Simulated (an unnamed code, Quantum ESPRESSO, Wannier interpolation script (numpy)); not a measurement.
# Berry curvature and Hall response of MnSb, part 2 of 2

How large a transverse current does the Berry curvature of MnSb drive, and how does it follow the filling?

unnamed code; PBE, plane waves, spinors with spin–orbit coupling; Wannier interpolation.

So far. Step 2 (SCF on spinors): The run ends ferromagnetic, in the typed pattern.

The database entry behind the starting cell differs from later determinations by our own check (a about 0.5 % long), so it need not match the best structure at ambient conditions.

## Step 4: Berry-phase sums

Level of this step: Wannier interpolation of PBE plane-wave DFT on spinors with spin-orbit coupling, norm-conserving fully relativistic potentials; rigid bands, intrinsic parts; majority spin along the axis (Wannier interpolation script (numpy)).

Now the model is summed over the zone. Several meshes show the convergence; the finer ones use the symmetry of the state to skip equivalent points.

A script picks the subspace from the projections, lowers the spread by a short descent, and takes spin and orbital operators from the orthonormalised projections. Pairs of states closer than 0.02 eV are damped in the spin and orbital sums (the key broadening serves the optics alone). Meshes are rounded to multiples of the Wannier mesh, and the results are averaged over the point group, which imposes its zeros and equalities. The tops of the windows are set anew from the energies on the Wannier mesh. The key l_leaves_out drops the listed p shells from the orbital operator. Vectors are given as (σ_yz, σ_zx, σ_xy). The axis is that of the majority spin, which the programs print as a positive magnetization (up less down electrons); the magnetic moment of electrons points against their spin, so papers that count along it give the other sign.

Contents of berry.in:

```
seed = w
model = projections
fermi_energy = 12.40280
temperature = 300
threads = 8
electrons = 24
moments = 3.243 0.000 0.000  3.243 0.000 -0.000  -0.082 0.000 -0.000  -0.082 -0.000 0.000
meshes = 24 24 18  56 56 42  84 84 63
reduce_mesh = true
outer_window = 0.71 44.11
frozen_window = 0.71 15.40
subspace_iterations = 15
spread_steps = 150
start = atomic
l_leaves_out = 3 4  # p shells of the metals
broadening = 0.2
plane = -0.5 -0.0 -0.5  1 0 0  0 0 1
plane_points = 61
node_window = 0.2
node_mesh = 10
tight_binding_limit = true
bands_file = bands.tsv
path = 0 0 0  0.5 -0 0  0.33333333 0.33333333 0  0 0 0  0 0 0.5  0.5 -0 0.5
check_window = 1.5
```

Started as:

```sh
$ python berry.py berry.in
```

The program printed:

```text
Wannier interpolation of Berry-phase quantities

 bands 170, functions 52, k-points 48 (4 4 3), neighbours 8
 states in the outer window: 126 to 132; frozen: 34 to 37
 subspace: Omega_I = 47.1902 A^2 after 15 iterations; least singular value of the projections 1.57e-01; spread descent 57 steps; share on the trial orbitals 0.9829
 total spread 73.7533 A^2
   n      centre (A)                     spread (A^2)
   1    0.0003    0.0001    0.0000     2.0167
   2    0.0004    0.0001    0.0000     2.0167
   3   -0.0003    0.0002    2.8900     2.0167
   4   -0.0005    0.0001    2.8900     2.0167
   5    0.0000    0.0000    0.0000     2.2570
   6    0.0000    0.0000    0.0000     2.2570
[...]
sums are averaged over 8 operations of the point group (4 with time reversal)
 Fermi level of the model for 24 electrons at 300 K: 12.4046 eV (+2 meV from the typed one)

 bands on the path within 1.5 eV of the Fermi level: miss against the run's own, r.m.s. 15.9 meV, largest 108 meV (1555 levels)
 model ready after 59 s

 anomalous Hall conductivity at the Fermi level (S/cm)
   mesh            T = 0: yz          zx          xy    |  T: yz          zx          xy       seconds   points summed
   24   24   18       -235.2         0.0         0.0  |      -185.8         0.0         0.0      17.8     10368
   56   56   42       -234.4         0.0         0.0  |      -192.5         0.0         0.0      38.5     21888
   84   84   63       -154.9         0.0         0.0  |      -158.5         0.0         0.0     116.0     63888
 mesh 24 24 18: spin Hall z:xy x:yz y:zx      94.2      19.1     139.5; orbital     257.0     841.3    1067.2; Nernst   0.523   0.000   0.000
 mesh 56 56 42: spin Hall z:xy x:yz y:zx      82.8      15.3     157.1; orbital     255.7     835.2    1067.6; Nernst   1.684   0.000   0.000
 mesh 84 84 63: spin Hall z:xy x:yz y:zx      77.5      16.5     164.0; orbital     258.0     836.9    1065.2; Nernst   0.847   0.000   0.000
 without the off-diagonal position elements, mesh 56 56 42, at T:      -189.7         0.0         0.0
 largest part removed by the averaging on the shifted mesh 24 24 18 (noise of model and mesh): ahc 36, shc 23, ohc 103

 at the Fermi level, T = 300 K: states below 24.000, density of states 2.069 /eV a cell
 anomalous Nernst conductivity yz zx xy (A/(m K)):     0.847     0.000     0.000
 plasma energies xx yy zz (eV):    4.550    4.540    4.993
 spin moment of the model (muB):    6.893    0.000    0.000
 orbital moment about the atoms (muB):   0.0898   0.0000   0.0000
 spin Hall conductivity ((hbar/e) S/cm); rows current, columns field
   x         0.0        0.0        0.0
             0.0        0.0       16.5
             0.0       43.0        0.0
   y         0.0        0.0     -175.5
             0.0        0.0        0.0
           164.0        0.0        0.0
   z         0.0       77.5        0.0
          -146.7        0.0        0.0
             0.0        0.0        0.0
 orbital (atom-centred) Hall conductivity ((hbar/e) S/cm); rows current, columns field
   x         0.0        0.0        0.0
             0.0        0.0      836.9
             0.0    -1076.2        0.0
   y         0.0        0.0     -820.3
             0.0        0.0        0.0
          1065.2        0.0        0.0
   z         0.0      258.0        0.0
          -273.6        0.0        0.0
             0.0        0.0        0.0
[...]
curvature map on 61 x 61 points: largest |Omega| x y z (A^2)      668.1      596.3     1193.3

 touching points of neighbouring bands within 0.2 eV: 23 found (25 s; the search isn't exhaustive)
    k (fractional)              lower band  E-EF (eV)  Chern number
   0.2085   0.3329   0.1158       24      -0.168 line or unresolved
   0.0132  -0.0198   0.0473       20       0.012 line or unresolved
   0.1188  -0.1919  -0.3038       23       0.185 line or unresolved
   0.2105   0.4543  -0.1114       24      -0.167 line or unresolved
  -0.2073  -0.3315  -0.1189       24      -0.169 line or unresolved
  -0.2093  -0.4568   0.1143       24      -0.167 line or unresolved
  -0.3445  -0.3058   0.0028       25      -0.089 line or unresolved
   0.1215  -0.0620  -0.1412       23       0.125       -1
   0.3445   0.3058   0.0029       25      -0.089 line or unresolved
   0.2053   0.4653   0.1235       24      -0.169 line or unresolved
  -0.1201  -0.0711   0.3017       23       0.178 line or unresolved
   0.2056   0.3293  -0.1228       24      -0.170 line or unresolved
  -0.3949  -0.3500  -0.0003       25      -0.129       -1
  -0.2726  -0.3641   0.0000       25      -0.110 line or unresolved
   0.1217  -0.0617   0.1366       23       0.121       -1
  -0.1217   0.0618  -0.1366       23       0.121       +1
  -0.1188   0.1917  -0.3039       23       0.185 line or unresolved
  -0.1163   0.1913   0.3037       23       0.192 line or unresolved
  -0.1215   0.0619   0.1412       23       0.125       +1
   0.0000  -0.2158   0.2778       23      -0.104 line or unresolved
   0.1176   0.0729  -0.3016       23       0.184 line or unresolved
   0.1163  -0.1911   0.3038       23       0.192       +1
   0.3222   0.3411  -0.0004       26      -0.014 line or unresolved

 done after 301 s
```

Elapsed: 5 min, on 8 threads of Arm Neoverse N1, shared host; peak memory 0.86 GiB.

The model follows the run's bands within 1.5 eV of the Fermi energy to 16 meV r.m.s. and 108 meV at worst, inside the 50 and 400 meV that were set as limits.

Wannier model against the run's bands. The electronic bands at the labelled points (eV, zero at the Fermi level of the self-consistent run; # counts the bands kept):

| point | #16 | #17 | #18 | #19 | #20 | #21 | #22 | #23 |
| --- | --- | --- | --- | --- | --- | --- | --- | --- |
| Γ | 0.09 | 0.09 | 0.16 | 0.17 | 0.40 | 0.40 | 0.72 | 0.72 |
| 0.47 of the way | -1.14 | -0.86 | -0.78 | -0.66 | -0.64 | 0.42 | 0.59 | 0.69 |
| M | -2.13 | -2.03 | -1.99 | -1.97 | -0.99 | -0.98 | 0.60 | 0.63 |
| 0.47 of the way | -2.11 | -2.01 | -1.98 | -1.83 | -0.44 | -0.34 | 0.36 | 0.70 |
| K | -2.08 | -2.03 | -1.95 | -0.81 | -0.81 | -0.08 | -0.04 | 0.01 |
| 0.47 of the way | -1.59 | -1.57 | -1.14 | -0.94 | -0.42 | 0.74 | 0.79 | 0.99 |
| Γ | 0.09 | 0.09 | 0.16 | 0.17 | 0.40 | 0.40 | 0.72 | 0.72 |
| 0.53 of the way | -0.78 | -0.71 | 0.26 | 0.26 | 0.74 | 0.79 | 1.03 | 1.03 |
| A | -1.57 | -0.63 | -0.62 | 0.63 | 0.63 | 0.63 | 0.63 | 0.84 |
| 0.53 of the way | -1.42 | -1.19 | -1.19 | 0.32 | 0.32 | 0.48 | 0.49 | 0.68 |
| L | -2.05 | -1.56 | -1.55 | 0.04 | 0.07 | 0.39 | 0.39 | 0.95 |

The same for DFT:

| point | #16 | #17 | #18 | #19 | #20 | #21 | #22 | #23 |
| --- | --- | --- | --- | --- | --- | --- | --- | --- |
| Γ | 0.09 | 0.09 | 0.16 | 0.17 | 0.40 | 0.40 | 0.72 | 0.72 |
| M | -2.13 | -2.03 | -1.99 | -1.97 | -0.99 | -0.98 | 0.60 | 0.63 |
| K | -2.07 | -2.02 | -1.95 | -0.79 | -0.79 | -0.08 | 0.04 | 0.04 |
| Γ | 0.09 | 0.09 | 0.16 | 0.17 | 0.40 | 0.40 | 0.72 | 0.72 |
| A | -1.57 | -0.64 | -0.64 | 0.63 | 0.63 | 0.63 | 0.63 | 0.84 |
| L | -2.05 | -1.55 | -1.55 | 0.05 | 0.05 | 0.39 | 0.39 | 0.95 |

On the meshes from coarse to fine the Hall conductivity along the spin axis at 300 K reads -186, -193 and -159 S/cm. The last step changes it by about 21 %, so the sum is not converged.

On the meshes from coarse to fine the spin Hall component x:yz at 300 K reads 19, 15 and 16 (hbar/e) S/cm. The value is small, and the last step changes it by about 1.

T = 300 K, mesh [84, 84, 63]. Table of anomalous Hall conductivity, yz by shift of the Fermi energy, zero at the neutral filling:

| shift of the Fermi energy (eV) | anomalous Hall conductivity, yz (S/cm) |
| --- | --- |
| -1.50 | 81.9 |
| -1.40 | -85.9 |
| -1.30 | -249 |
| -1.20 | -210 |
| -1.10 | -116 |
| -1.00 | -93.5 |
| -0.90 | 5.1 |
| -0.80 | 246 |
| -0.65 | -208 |
| -0.55 | -311 |
| -0.45 | -249 |
| -0.35 | -180 |
| -0.25 | -137 |
| -0.15 | 6.3 |
| -0.05 | -82.2 |
| 0.00 | -158 |
| 0.05 | -203 |
| 0.15 | -268 |
| 0.25 | -268 |
| 0.35 | -295 |
| 0.45 | -146 |
| 0.55 | 369 |
| 0.65 | 48 |
| 0.80 | -667 |
| 0.90 | -1019 |
| 1.00 | -816 |
| 1.10 | -378 |
| 1.20 | -350 |
| 1.30 | -228 |
| 1.40 | -275 |
| 1.50 | -341 |

T = 300 K, mesh [84, 84, 63]. Spin Hall conductivity, x:yz against shift of the Fermi energy, zero at the neutral filling:

| shift of the Fermi energy (eV) | spin Hall conductivity, x:yz ((hbar/e) S/cm) |
| --- | --- |
| -1.50 | 140 |
| -1.35 | 77.7 |
| -1.20 | 80.1 |
| -1.05 | 29.7 |
| -0.95 | 19.4 |
| -0.80 | -33.9 |
| -0.65 | -57.8 |
| -0.50 | -97.3 |
| -0.35 | -0.9 |
| -0.20 | 15.8 |
| -0.05 | 21.8 |
| 0.00 | 16.5 |
| 0.05 | -4.9 |
| 0.20 | -95.2 |
| 0.35 | -97.8 |
| 0.50 | -219 |
| 0.65 | -132 |
| 0.80 | -122 |
| 0.95 | -25.8 |
| 1.05 | 128 |
| 1.20 | 96 |
| 1.35 | 93.5 |
| 1.50 | 123 |

Sign(Ω) log10(1 + |Ω|/Å²), Ω along x of the filled states over k along [1.0, 0.0, 0.0] and k along [0.0, 0.0, 1.0].

Ten even steps from '_' (-1.09) to '@' (1.64), each cell a mean:
```
--==================++++************++++==============--::--
::::::--++++==++==::--++************++--::==++==++==::::::::
::::::::==@@@@%%##..__--************--__..##@@%%@@++::::::::
::::::------==**##::__..++********++..__::##**======--::::::
==--============##++....++********++....++##================
================**@@----************::--@@%%================
==============++##%%**++************==**%%##++==============
==============++######**############**######++==============
==========++++++******####%%%%%%%%####******++++++==========
========++++++++++****##**++++++++**%%****++++++++++========
========++++++++++******==__....__==******++++++++++========
========++++++++++******==__....__==******++++++++++========
========++++++++++****%%**++====++**%%****++++++++++========
==========++++++******####%%%%%%%%####******++++++==========
==============++######**############**######++==============
==============++##%%**==************++**%%##++==============
================%%@@--::************----@@**================
================##++....++********++....++##============--==
::::::----====**##::__..++********++..__::##**==----::::::::
::::::::==%%%%@@##..__--************--__..##%%@@@@--::::::::
::::::::==++==++==::--++************++--::==++==++==::::::::
------==============++++************++++==============------
```
Columns: k along [1.0, 0.0, 0.0] from -0.5 to 0.5; rows upwards: k along [0.0, 0.0, 1.0] from -0.5 to 0.5.

Touching points found near the Fermi energy:

| k1 | k2 | k3 | lower band of the model | E - EF (eV) | Chern number (0: line or unresolved) |
| --- | --- | --- | --- | --- | --- |
| 0.2085 | 0.3329 | 0.1158 | 24 | -0.168 | 0 |
| 0.0132 | -0.0198 | 0.0473 | 20 | 0.012 | 0 |
| 0.1188 | -0.1919 | -0.3038 | 23 | 0.185 | 0 |
| 0.2105 | 0.4543 | -0.1114 | 24 | -0.167 | 0 |
| -0.2073 | -0.3315 | -0.1189 | 24 | -0.169 | 0 |
| -0.2093 | -0.4568 | 0.1143 | 24 | -0.167 | 0 |
| -0.3445 | -0.3058 | 0.0028 | 25 | -0.089 | 0 |
| 0.1215 | -0.062 | -0.1412 | 23 | 0.125 | -1 |
| 0.3445 | 0.3058 | 0.0029 | 25 | -0.089 | 0 |
| 0.2053 | 0.4653 | 0.1235 | 24 | -0.169 | 0 |
| -0.1201 | -0.0711 | 0.3017 | 23 | 0.178 | 0 |
| 0.2056 | 0.3293 | -0.1228 | 24 | -0.17 | 0 |
| -0.3949 | -0.35 | -3.00e-4 | 25 | -0.129 | -1 |
| -0.2726 | -0.3641 | 0 | 25 | -0.11 | 0 |
| 0.1217 | -0.0617 | 0.1366 | 23 | 0.121 | -1 |
| -0.1217 | 0.0618 | -0.1366 | 23 | 0.121 | 1 |
| -0.1188 | 0.1917 | -0.3039 | 23 | 0.185 | 0 |
| -0.1163 | 0.1913 | 0.3037 | 23 | 0.192 | 0 |
| -0.1215 | 0.0619 | 0.1412 | 23 | 0.125 | 1 |
| 0 | -0.2158 | 0.2778 | 23 | -0.104 | 0 |
| 0.1176 | 0.0729 | -0.3016 | 23 | 0.184 | 0 |
| 0.1163 | -0.1911 | 0.3038 | 23 | 0.192 | 1 |
| 0.3222 | 0.3411 | -4.00e-4 | 26 | -0.014 | 0 |

## Step 5: The same on the program's own minimised functions

The Hall conductivity doesn't hang on the choice of functions if both span the same states, so a second set is a check.

Contents of berry.in:

```
seed = w
model = tb_file
fermi_energy = 12.40280
temperature = 300
threads = 8
electrons = 24
moments = 3.243 0.000 0.000  3.243 0.000 -0.000  -0.082 0.000 -0.000  -0.082 -0.000 0.000
meshes = 24 24 18  56 56 42
all_quantities = false
reduce_mesh = true
bands_file = bands.tsv
path = 0 0 0  0.5 -0 0  0.33333333 0.33333333 0  0 0 0  0 0 0.5  0.5 -0 0.5
check_window = 1.5
```

Started as:

```sh
$ python berry.py berry.in
```

The program printed:

```text
Wannier interpolation of Berry-phase quantities

 model read from w_tb: 52 functions, 143 lattice vectors, mesh 4 4 3
 total spread 59.1797 A^2
   n      centre (A)                     spread (A^2)
   1    0.5344    0.3085    0.3695     1.2106
   2    0.5977    0.3452    0.4098     1.2363
   3    0.5344   -0.3085    3.2591     1.2089
   4    0.5979   -0.3451    3.2993     1.2350
   5    0.0000    0.0000    0.0000     0.5689
   6    0.0000    0.0000    0.0000     0.7173
[...]
sums are averaged over 8 operations of the point group (4 with time reversal)
 Fermi level of the model for 24 electrons at 300 K: 12.3976 eV (-5 meV from the typed one)

 bands on the path within 1.5 eV of the Fermi level: miss against the run's own, r.m.s. 13.4 meV, largest 100 meV (1556 levels)
 model ready after 5 s

 anomalous Hall conductivity at the Fermi level (S/cm)
   mesh            T = 0: yz          zx          xy    |  T: yz          zx          xy       seconds   points summed
   24   24   18       -432.1         0.0         0.0  |      -222.1         0.0         0.0       7.4     10368
   56   56   42       -162.3         0.0         0.0  |      -126.3         0.0         0.0      15.6     21888
 largest part removed by the averaging on the shifted mesh 24 24 18 (noise of model and mesh): ahc 43

 at the Fermi level, T = 300 K: states below 23.998, density of states 2.050 /eV a cell
 anomalous Nernst conductivity yz zx xy (A/(m K)):     0.698     0.000     0.000

[...]
done after 28 s
```

Elapsed: 29 s, on 8 threads; peak memory 0.39 GiB.

This step gave:

```yaml
miss_along_the_path_near_the_fermi_energy_r_m_s: 0.01344 eV
total_spread: 59.18 Å²
```

On the same mesh the Hall value goes from -193 to -126 S/cm, a change of 34 %, on a mesh that isn't converged, so noise and choice aren't told apart. The Nernst value goes from 1.7 to 0.70 A/(m K).

## Step 6: Outcome

| Property | Result |
| --- | --- |
| state | ferromagnetic |
| anomalous Hall conductivity at 300 K (yz, zx, xy) | -159, 0, 0 S/cm |
| anomalous Nernst conductivity at 300 K | 0.85, 0, 0 A/(m K), in doubt |
| spin Hall conductivity x:yz (spin:current,field) at 300 K | 16 (hbar/e) S/cm |
| Wannier functions | 52, miss along the path 16 meV r.m.s. near the Fermi energy |

What this shows: At 300 K the intrinsic Hall conductivity along the spin axis is -159 S/cm (in doubt, see below). The spin Hall conductivity x:yz is 16 (hbar/e) S/cm (in doubt, see below). Two sets of Wannier functions give Hall values 34 % apart on the same mesh. In doubt: the Hall value (not converged in the mesh), the Nernst value (not converged in the mesh) and the spin Hall value (on the coarsest mesh the averaging over the point group removed a part that isn't small against it). A shift of the Fermi energy by ±0.1 eV moves the largest component between -237 and -9.9 S/cm, so doping, disorder or another functional can change it much. The curvature is concentrated in small spots (up to 668 Å² on the map), which is why the sums need dense meshes. The search found 6 touching points with a Chern number within 0.2 eV of the Fermi energy; their charges sum to +0. The program's own scan, at 0 K and at its own Fermi energy (+5 meV from the script's), gives (-144, -4, 27) S/cm (its stated error, up to 14, counts the sum alone), 29 S/cm from the script's 0 K value on the finest mesh. The script's fixed mesh converges poorly at 0 K, and the two use different Wannier functions. In the results only the spin Hall component with the spin along the moments is given; where spin–orbit splittings are small, it also hangs on the damping of close pairs (0.02 eV here). Only the intrinsic part is computed; wherever there are carriers, scattering adds side-jump and skew parts of either sign. The typed magnetic state was kept; it was not shown to be the lowest, and a real sample may order otherwise.

[Logs and program files are shortened in this print: banners, set-up blocks, solver, clock and traceback lines can be left out without a mark of their own.]

[Logs are printed without paths, hosts, clocks, repeated set-up lines and the standing remarks that a program may print on its own settings, such as how far it seeks lower states.]

[Hosts, paths, dates, database ids (printed as entryN), source tags and the programs' standing remarks are cut or masked in the printed files.]

[Where a cell is said to come from a database of computed structures, the database is the Materials Project.]

[Lattice constants of own cells that a recipe calls measured were typed without a cited source.]

[This study's Quantum ESPRESSO runs used version 7.5.]
